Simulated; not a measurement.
# Simulated XPS, UPS and emission spectra of RbNO3, part 3 of 3

Wanted: projected DOS of RbNO3, weighted into photoemission and X-ray emission spectra, at several levels of theory.

DFT, PBEsol, plane-wave PAW, default files, scalar-relativistic (the session's first sound run).

So far. Step 3 (With spin–orbit coupling): On this path the gap is direct, 3.03 eV, with the valence top at T and the conduction bottom at T. Step 4 (With LDA): At this level the gap is 2.92 eV on the path.

## Step 6: Other settings

This step: DFT, PBEsol, plane-wave PAW, default files, scalar-relativistic; changed: scf.eigensolver.kind = "davidson", basis.precision = "f64".

Some settings are changed to see whether the read-outs move.

Contents of input.yaml:

```yaml
crystal:
  lattice:
    - [2.8197236477, 1.627968207, 3.4602663446]
    - [-2.8197236477, 1.627968207, 3.4602663446]
    - [0.0, -3.255936414, 3.4602663446]
  atoms:
    - { symbol: Rb, position: [0.505086, 0.505086, 0.505086] }
    - { symbol: O, position: [0.0951, 0.0951, 0.705558] }
    - { symbol: O, position: [0.705558, 0.0951, 0.0951] }
    - { symbol: O, position: [0.0951, 0.705558, 0.0951] }
    - { symbol: "N", position: [0.966257, 0.966257, 0.966257] }
kpoints:
  mp_grid: { grid: [6, 6, 6] }
scf:
  occupations: { method: fermi_dirac, width: 0.02 }
  n_extra_bands: 14
  eigensolver: { kind: davidson }
hamiltonian:
  xc: pbesol
  pseudopotentials: { kind: paw }
output:
  forces: true
  stress: true
  dos:
    projected: true
    de: 0.05
    e_range: [-30, 12]
    nscf_kmesh: { grid: [10, 10, 10] }
basis:
  precision: f64
```

Run with:

```bash
> dft run input.yaml --threads 2 --pin off --max-ram 4096MiB --backend cpu --events-out ev --progress --plain --runs-dir out
```

Numbers of over 12 decimals in the logs are rounded to 6 here.

Log:

```text
[...]
Crystal: 5 atoms, lattice volume = 95.304 Å³
Basis set: ecut = 420 eV, 1883 PW (Γ), exchange–correlation on 64×64×64 points (8 copies of the dense FFT grid, shifted against one another)
Bands: 30, of which v1, the nominal top of the filled ones, is band 16 counted from 1 (15 counted from 0)
Symmetry: 6 space group operations
[...]
k-points: 32 of 216 (time reversal used)
[...]
SCF iter   1: F=—  HF=-5275.810359 eV  |F-HF|=—  |Δ(HF+E_count)|=         —  Δρ=6.32e-3  dr2=2.34e-2  ethr=1.77e-3  ⟨swp⟩=10.6  Hψ=5264  notcnv=0
[...]
SCF iter   7: F=-5275.805455 eV  HF=-5275.805455 eV  |F-HF|=5.69e-9  |Δ(HF+E_count)|=   1.62e-7  Δρ=1.49e-6  dr2=2.96e-9  ethr=3.27e-10  ⟨swp⟩=3.0  Hψ=1837  notcnv=0  defer=1
SCF 1 converged in 7 iterations: F = -5275.805455 eV  dr2 = 2.96e-9
  Residual-converged pass: ⟨swp⟩=3.0  Hψ=1748  notcnv=0  max |occ|·‖R‖ = 6.3e-6 eV (tolerance 6.7e-6 eV)  dr2=3.01e-9  dr2_onsite=1.36e-10  max |Δocc| = 0.0e0
[...]
SCF converged after 7 iterations
Free energy (F): -5275.805455 eV
[...]
Internal energy: -5275.805455 eV  (E = F + TS)
E sigma→0 (E₀):  -5275.805455 eV
Fermi energy:    2.953866 eV
[...]
--- Forces (eV/Å), atoms counted from 1 ---
  atom   1  Rb    -0.00000000    -0.00000000     0.10883413
  atom   2  O      0.00000000    -0.69017833    -0.02207441
  atom   3  O      0.59771197     0.34508917    -0.02207441
  atom   4  O     -0.59771197     0.34508917    -0.02207441
  atom   5  N     -0.00000000    -0.00000000    -0.04263032
  max |Σ_I F_I| component: 1.94e-5 eV/Å
--- Stress (GPa, compression-positive) ---
       -2.820689       0.000000      -0.000000
        0.000000      -2.820689       0.000000
       -0.000000       0.000000      -0.641362
  P = ⅓ Tr σ = -2.0942 GPa (-20.942 kbar)
--- Band table (eV; the first three rows and the last of 32) ---
  k-point 0: bands = [... 12 lower, -0.4753, -0.4369, -0.4369, 1.3755, 4.9201, 6.1138, 9.4816, 9.4816, ... 10 higher]
  k-point 1: bands = [... 12 lower, -0.5384, -0.3916, -0.3764, 1.3183, 4.8922, 6.4785, 9.3454, 9.6598, ... 10 higher]
  k-point 2: bands = [... 12 lower, -0.5968, -0.3244, -0.3006, 1.2049, 4.8646, 7.3357, 9.0237, 10.0576, ... 10 higher]
  k-point 31: bands = [... 12 lower, -0.5704, -0.1681, -0.1681, 1.4279, 4.4584, 8.3547, 9.5053, 10.4392, ... 10 higher]
```

The job ended after 19 s (2 threads of Arm Neoverse V1, shared host; peak memory 0.41 GiB; 38 s of CPU time).

Numbers from this step:

```yaml
free_energy: -5275.8055 eV
fermi_energy: 2.954 eV
pressure: -2.094 GPa
gap_on_the_k_mesh: 3.030 eV
share_of_occupied_states_in_no_projected_shell: 0.0065 of the occupied states in the window
```

The DOS has structure finer than the step of the table below, so its rows give means over 2 eV, whole bins alone (the curve runs from -26.9 to 13.3 eV). Peaks (eV: height): total -19.9: 40, -8.7: 24.5, -7.0: 28.0, -2.0: 20.7; O 2p -7.0: 14.5, -2.0: 20.2, -1.7: 17.3, -0.2: 10.4; Rb 4p -8.7: 22.4; O 2s -25.4: 7.89, -19.9: 23.9, -9.6: 3.15, -7.0: 7.09; N 2p -19.9: 13.6, -7.6: 8.88, -7.0: 4.07, 3.4: 3.74.

* holds the states left over by the projection beside any projected weight of its own. The DOS by E, zero at the valence-band maximum; means over each step; 7 of 9 lines; values in states/eV/cell:

```csv
E (eV),total,O 2p,Rb 4p,O 2s,N 2p,Rb 5p*,N 2s
-24,1.000,0.00443,0,0.00200,9.5e-4,0,0.00220
-22,0,0,0,0,0,0,0
-20,2.00,0.0986,8.1e-4,1.20,0.681,0,0
-18,0,0,0,0,0,0,0
-16,0,0,0,0,0,0,0
-14,0,0,0,0,0,0,0
-12,0,0,0,0,0,0,0
-10,1.000,0.289,0.207,0.378,0.00185,0.00875,0.0867
-8,4.76,0.966,2.68,0.340,0.715,0.0260,0.0246
-6,1.24,0.640,0.0733,0.318,0.180,0.0184,5.2e-5
-4,0,0,0,0,0,0,0
-2,4.00,3.89,0,0.00192,0.00179,0.0730,2.7e-5
0,1.000,0.993,0,1.7e-4,1.1e-4,0.00695,3.5e-5
2,6.4e-4,3.2e-4,0,0,2.2e-4,1.7e-5,0
4,1.01,0.567,0,0.00363,0.366,0.0389,2.5e-4
6,0.926,0.0501,0,0.0495,0.0125,0.370,0.0282
8,2.47,0.235,0,0.0604,0.0734,1.67,0.189
10,3.75,0.277,0,0.0393,0.0821,3.01,0.180
12,2.90,0.219,0,0.0535,0.189,2.38,0.0392
```

Maxima picked by a test of local sharpness, so broad peaks and shoulders can be missing; peaks within 0.45 eV of a curve's cut are left out. Valence peaks, by row:

```csv
photon energy (eV),binding energy (eV),height (% of the maximum within 13 eV),main shell,its share (%)
100,25.22,6.452,O 2s,34.74
100,19.87,12.16,O 2s,65.99
100,9.521,13.78,O 2p,38.5
100,8.621,17.58,Rb 4p,43.41
100,7.021,36.96,O 2p,59.96
100,1.971,87.81,O 2p,99.7
100,1.721,100,O 2p,99.79
100,0.2214,61,O 2p,99.78
1487,24.57,21.97,Rb 4s,79.17
1487,19.87,15.88,O 2s,90.51
1487,8.671,100,Rb 4p,93.59
1487,7.021,32.09,O 2s,48.24
1487,1.971,12.02,O 2p,92.57
1487,1.721,13.45,O 2p,94.29
1487,0.2214,8.197,O 2p,94.37
5415,24.52,36.12,Rb 4s,92.46
5415,19.92,11.03,O 2s,82.44
5415,8.671,100,Rb 4p,96.19
5415,7.021,24.16,Rb 4p,55.7
```

Spectra as before, but with a recipe of its own (widths, and in some runs the light), which changes peak heights and what is resolved: Gaussian 0.1 eV, Lorentzian 0.1 eV plus 0.08 times the binding energy, unpolarised light, analyser at 45°, Fermi edge at 77 K; some photon energies differ too.

The two runs compared:

```csv
quantity,this run,base run,difference
gap on the k-mesh (eV),3.0304,3.0304,-1.5e-5
```

The gap on the k-mesh moves by 0.00 eV at most against the base run, and the converged energy is the same to the last digits.

## Step 7: What came out

- least gap on the mesh and the path: 3.03 eV
- strongest listed peak within 13 eV of the zero, at 1486.7 eV: 8.6 eV binding, mostly Rb 4p
- PBEsol (28 s on 2 threads): gap 3.03 eV, highest Al Kα peak within 13 eV at 8.6 eV (Rb 4p)
- spin–orbit (3 min on 2 threads): gap 3.03 eV, highest Al Kα peak within 13 eV at 8.4 eV (Rb 4p)
- LDA (28 s on 2 threads): gap 2.92 eV, highest Al Kα peak within 13 eV at 8.6 eV (Rb 4p)
- other settings (19 s on 2 threads): gap 3.03 eV, highest Al Kα peak within 13 eV at 8.7 eV (Rb 4p)

**Reading.** RbNO3 is an insulator or semiconductor at the base level (gap 3.03 eV), and its valence spectrum changes with photon energy as the shells' cross sections do. At 1486.7 eV the valence spectrum has its highest listed peaks within 13 eV at 7.1 eV (mixed, O 2s leading) and 8.6 eV (Rb 4p). The shell named is the one with most of the intensity, cross sections included, not always the one with most states there. With spin-orbit coupling on, the gap on the path stays within 0.02 eV. With LDA, the gap on the path moves from 3.03 to 2.92 eV. At 40.8 eV the area is led by O 2p (72 %), at 9251.7 eV by Rb 4p (44 %). Kohn–Sham levels aren't quasiparticle energies, so peak positions are approximate. Each run has its own recipe for the spectra (widths, photon energies, in some runs the light), so peak heights and places can differ between runs for that reason too. The structure comes from a computed Materials Project entry, not from a measurement. Semilocal Kohn–Sham gaps are too small as a rule. Runs of this task that aren't shown: a run on the same cell and settings as one shown.

[Logs are printed without paths, hosts, clocks, repeated set-up lines and the standing remarks that a program may print on its own settings, such as how far it seeks lower states.]

[Hosts, paths, dates, database ids (printed as entryN), source tags and the programs' standing remarks are cut or masked in the printed files.]

[Maps of the electrostatic potential energy from the program leave out the sawtooth potential of an applied field or a dipole correction, so their vacuum need not be flat; work functions include it.]

[Peak lists hold at most the 14 tallest peaks of each spectrum; further lines can be left out.]
